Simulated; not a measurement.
Zr3N4 (R-3m), computed twice by G0W0.

```
Zr N
1.0
     1.71772    0.99173    8.45069
    -1.71772    0.99173    8.45069
     0.00000   -1.98345    8.45069
Zr N
3 4
Direct
  0.22195 0.22195 0.22195
  0.77805 0.77805 0.77805
  0.00000 0.00000 0.00000
  0.62178 0.62178 0.62178
  0.86794 0.86794 0.86794
  0.13206 0.13206 0.13206
  0.37822 0.37822 0.37822
```

The cell and positions are those that the Materials Project relaxed with its own functionals (PBE, PBE+U or r2SCAN), kept fixed.

The first (start LDA, 6×6×6 mesh, 684 empty bands, screening to 230 eV, PAW set soft_1 files; 1 × NVIDIA H100 80GB HBM3 (shared by 3 runs) with 4 threads of AMD EPYC 7R13 (Zen 3), shared host) gave, on its mesh: starting gap 1.04 eV, G0W0 gap 1.73 eV, RPA ε∞ (mean) 11.02, 5.4 min.

The second gave: starting gap 1.04 eV, G0W0 gap 1.64 eV, RPA ε∞ (mean) 11.03, 1.7 min.

What was changed in the input? Choose among start, files, mesh, bands and cutoff, frequency model or another key.

Changed: empty bands from 684 to 317 and screening cutoff (eV) from 230.0 to 138. The starting gap stayed, which rules out the functional and points to the GW step. Other changes could give like numbers; this is the one that was made.

Limits: not at the basis limit; no spin-orbit coupling.

[Paths, hosts, dates, memory and timing lines, banners, echoed tables and standing remarks are left out of the program output.]

[Logs are printed without paths, hosts, clocks, repeated set-up lines and the standing remarks that a program may print on its own settings, such as how far it seeks lower states.]

[Runs of the session that timed out or met a known fault of the program may be left out.]

[Cells called generated may have been cut or substituted from an entry of the Crystallography Open Database or the Materials Project.]

[Hosts, paths, dates, database ids (printed as entryN), source tags and the programs' standing remarks are cut or masked in the printed files.]
